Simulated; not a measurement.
# HfO2: what the settings do to the optical spectrum

How far do the settings move the optical read-outs of HfO2?

Calculated with an electronic-structure code; DFT, PBE, plane-wave PAW, default files, scalar-relativistic, independent-particle optical response without local fields.

**1. The starting structure**

Symmetry: Fm-3m, No. 225, cubic system. Conventional cell: a = 5.115 Å, b = 5.115 Å, c = 5.115 Å, α = 90.00°, β = 90.00°, γ = 90.00°. Nearest to Hf lie 8 O at 2.21 Å. Nearest to O lie 4 Hf at 2.21 Å. Farther neighbours and most contacts between anions are not listed.

**2. Spectrum**

The spectrum is a sum over vertical transitions between filled and empty bands at the fixed density, so many empty bands are needed.

Input file input.yaml:

```yaml
crystal:
  lattice:
    - [0.0, 2.5575, 2.5575]
    - [2.5575, 0.0, 2.5575]
    - [2.5575, 2.5575, 0.0]
  atoms:
    - { symbol: Hf, position: [0.0, 0.0, 0.0] }
    - { symbol: O, position: [0.75, 0.75, 0.75] }
    - { symbol: O, position: [0.25, 0.25, 0.25] }
kpoints:
  mp_grid: { grid: [8, 8, 8] }
scf:
  occupations: { method: fixed }
hamiltonian:
  xc: pbe
  pseudopotentials: { kind: paw }
output:
  optics:
    e_range: [0, 20]
    de: 0.05
    sigma: 0.1
    nscf_kmesh: { grid: [10, 10, 10] }
    bands: { spectra_wanted_up_to: 20 }
```

Started as:

```sh
> dft run input.yaml --threads 4 --pin off --max-ram 8192MiB --backend cpu --events-out ev --progress --plain --runs-dir out
```

Numbers of over 12 decimals in the logs are rounded to 6 here.

What it wrote:

```text
[...]
Crystal: 3 atoms, lattice volume = 33.456 Å³
Basis set: ecut = 420 eV, 645 PW (Γ)
Bands: 23, of which v1, the nominal top of the filled ones, is band 19 counted from 1 (18 counted from 0)
[...]
Space group: Fm-3m (ITA 225), of the structure as read, at distance tolerance 3.2e-5 Å
k-points: 29 of 512
[...]
preconditioner: auto → none  [insulator: Δε(μ)=3.739 eV  Ē_g=18.148 eV  n_scr=14 (ndim 8)  ℏωp=38.5 eV  f_vac=0.066  ε∞_Penn≈5.5]
[...]
SCF 1 converged in 9 iterations: F = -16861.407318 eV  dr2 = 8.81e-12
[...]
SCF converged after 9 iterations
Free energy (F): -16861.407318 eV
[...]
Fermi energy:    15.524900 eV
[...]
(head of the table of spectra)
# eps_inf(xx yy zz) = 5.493099 5.493099 5.493099
# eps_inf_bands = all
# eps_inf_summed_bands(xx yy zz) = 5.397872 5.397872 5.397872
# eps_inf_completed(xx yy zz) = 5.493099 5.493099 5.493099
# k_sum = mesh_cells
# eps2_relative_error = 0.0015
# eps_inf_relative_error = 0.0038
# f_sum_n_eff(xx yy zz) = 19.018494 19.018494 19.018494 of n_electrons = 38.000000
# f_sum_n_eff_momentum_only(xx yy zz) = 16.885511 16.885511 16.885511
# n_bands = 39
# n_bands_set_by = photon_energy
# valid_up_to_ev = 32.865854
# evaluated_top_ev = 97.750000
# all_electron_strengths = true
# band_completion = completed
# lanczos_steps = 7
# wanted_up_to_ev = 20.000000
# change_inside_cells = 0.0003 (estimated)
```

Elapsed: 9.6 s, on 4 threads of Arm Neoverse V1, shared host; peak memory 0.7 GiB.

Numbers from this step:

```
electronic dielectric constant ε∞, mean over x, y and z (by symmetry where fewer were run) : 5.493
absorption onset, first axis (α over 10⁴ cm⁻¹, or the direct gap if that lies higher)      : 4.352 eV
main peak of Im epsilon, first axis                                                        : 9.102 eV
centre of weight of the strongest loss peak in the window                                  : 14.65 eV
least direct gap on the mesh                                                               : 3.720 eV
bands summed                                                                               : 39
spectra valid up to                                                                        : 32.87 eV
program's estimate of the k-sum error in Im epsilon                                        : 0.15 %
electrons in the f-sum                                                                     : 19.02
```

Im ε, any direction against photon energy; read off at these points:

```csv
photon energy (eV),"Im ε, any direction"
3.50,0
4.00,0.00347
4.50,1.13
5.00,3.97
5.15,4.75
5.50,3.30
6.00,3.51
6.50,5.66
7.00,5.93
7.50,8.54
7.85,10.1
8.00,9.17
8.50,10.2
8.60,10.5
9.00,10.2
9.10,11.6
9.50,6.67
10.00,4.45
10.50,3.81
11.00,3.50
11.40,4.61
11.50,4.37
12.00,2.49
12.50,1.53
13.00,1.07
13.50,1.27
14.00,1.30
14.50,1.47
15.00,0.858
15.50,1.49
16.00,0.968
16.50,0.800
17.00,0.919
17.50,1.51
18.00,1.18
18.50,0.699
19.00,0.764
19.50,1.51
20.00,1.75
```

The most distinct maxima of the Im ε, any direction lie at 5.15, 9.10 and 17.75 eV, the highest at 9.1 eV. 

**3. Spin-orbit coupling**

Does spin-orbit coupling matter here? It needs spinor wave functions, so it costs several times more.

This step: DFT, PBE, plane-wave PAW, default files, with spin-orbit coupling, independent-particle optical response without local fields.

input.yaml: that of step 2 with these lines changed.

```diff
@@ -15,3 +15,6 @@
   xc: pbe
-  pseudopotentials: { kind: paw }
+  pseudopotentials: { kind: paw_fr }
+magnetization:
+  noncollinear: true
+  spin_orbit: true
 output:
```

What it wrote:

```text
[...]
Crystal: 3 atoms, lattice volume = 33.456 Å³
Basis set: ecut = 420 eV, 645 PW (Γ)
Bands: 46, of which v1, the nominal top of the filled ones, is band 38 counted from 1 (37 counted from 0)
[...]
k-points: 29 of 512
[...]
SCF 1 converged in 10 iterations: F = -16880.020117 eV  dr2 = 5.79e-14
[...]
SCF converged after 10 iterations
Magnetization: |M| = 0.0000 μB,  M = (+0.0000, +0.0000, +0.0000) μB
[...]
Free energy (F): -16880.020117 eV
[...]
Fermi energy:    15.525346 eV
[...]
(head of the table of spectra)
# eps_inf(xx yy zz) = 5.489516 5.489516 5.489516
# eps_inf_bands = all
# eps_inf_summed_bands(xx yy zz) = 5.389660 5.389660 5.389660
# eps_inf_completed(xx yy zz) = 5.489516 5.489516 5.489516
# k_sum = mesh_cells
# eps2_relative_error = 0.0013
# eps_inf_relative_error = 0.0038
# f_sum_n_eff(xx yy zz) = 18.858027 18.858027 18.858027 of n_electrons = 38.000000
# f_sum_n_eff_momentum_only(xx yy zz) = 16.789462 16.789462 16.789462
# n_bands = 76
# n_bands_set_by = photon_energy
# valid_up_to_ev = 32.010394
# evaluated_top_ev = 96.550000
# all_electron_strengths = true
# band_completion = completed
# lanczos_steps = 7
# wanted_up_to_ev = 20.000000
# change_inside_cells = 0.0004 (estimated)
```

Wall time 74 s (4 threads); peak memory 1.6 GiB.

Numbers from this step:

```
electronic dielectric constant ε∞, mean over x, y and z (by symmetry where fewer were run) : 5.490
absorption onset, first axis (α over 10⁴ cm⁻¹, or the direct gap if that lies higher)      : 4.326 eV
main peak of Im epsilon, first axis                                                        : 9.100 eV
centre of weight of the strongest loss peak in the window                                  : 15.37 eV
least direct gap on the mesh                                                               : 3.724 eV
bands summed                                                                               : 76
spectra valid up to                                                                        : 32.01 eV
program's estimate of the k-sum error in Im epsilon                                        : 0.13 %
electrons in the f-sum                                                                     : 18.86
```

The Im ε has structure finer than the step of the table below, so its rows give means over 0.5 eV, whole bins alone (the curve runs from 0 to 20 eV). Peaks (eV: height): base run 5.15: 4.75, 9.10: 11.6, 17.75: 2.37; spin-orbit coupling 8.60: 10.8, 9.10: 11.4, 11.45: 4.72.

The runs together. The Im ε by photon energy; means over each step:

```csv
photon energy (eV),base run,spin-orbit coupling
3.5,0,9.8e-5
4.0,0.00553,0.00958
4.5,1.18,1.19
5.0,3.95,4.02
5.5,3.57,4.02
6.0,3.69,3.83
6.5,5.41,4.82
7.0,6.08,6.04
7.5,8.40,8.14
8.0,9.48,9.26
8.5,9.89,9.98
9.0,10.1,9.84
9.5,6.80,6.92
10.0,4.50,4.68
10.5,3.83,3.80
11.0,3.53,3.47
11.5,4.05,4.14
12.0,2.51,2.60
12.5,1.55,1.61
13.0,1.11,1.15
13.5,1.27,1.32
14.0,1.47,1.49
14.5,1.42,1.71
15.0,0.908,1.09
15.5,1.21,0.597
16.0,0.962,0.662
16.5,0.857,1.09
17.0,0.930,1.46
17.5,1.59,1.55
18.0,1.38,1.13
18.5,0.703,0.766
19.0,0.909,0.870
19.5,1.53,1.49
```

ε∞ stays at 5.49, the least direct gap stays at 3.72 eV, the onset goes from 4.35 to 4.33 eV and the main peak stays at 9.10 eV, at 7.7 times the base run's time.

**4. What came out**

```
electronic dielectric constant ε∞, mean over x, y and z (by symmetry where fewer were run) (independent particles) : 5.49
absorption onset, first axis (α over 10⁴ cm⁻¹, or the direct gap if that lies higher)                              : 4.35 eV
main peak of Im epsilon, first axis                                                                                : 9.10 eV
centre of weight of the strongest loss peak in the window, first axis                                              : 14.7 eV
```

ε∞ changes by under 1 % in “spin-orbit coupling”. The absorption coefficient passes 10⁴ cm⁻¹ only at 4.35 eV, 0.63 eV above the least direct gap: the lowest transitions are weak or forbidden for this polarisation, or few states take part. Excitons and phonon-assisted transitions are missing, and so are local fields; PBE gaps are as a rule too small, which pulls the onset down and ε∞ up. In the base run ε includes the program's bounded estimate of what the bands above those summed add. Spin-orbit coupling is left out of the base run although heavy atoms are present.

[Logs are printed without paths, hosts, clocks, repeated set-up lines and the standing remarks that a program may print on its own settings, such as how far it seeks lower states.]

[Hosts, paths, dates, database ids (printed as entryN), source tags and the programs' standing remarks are cut or masked in the printed files.]
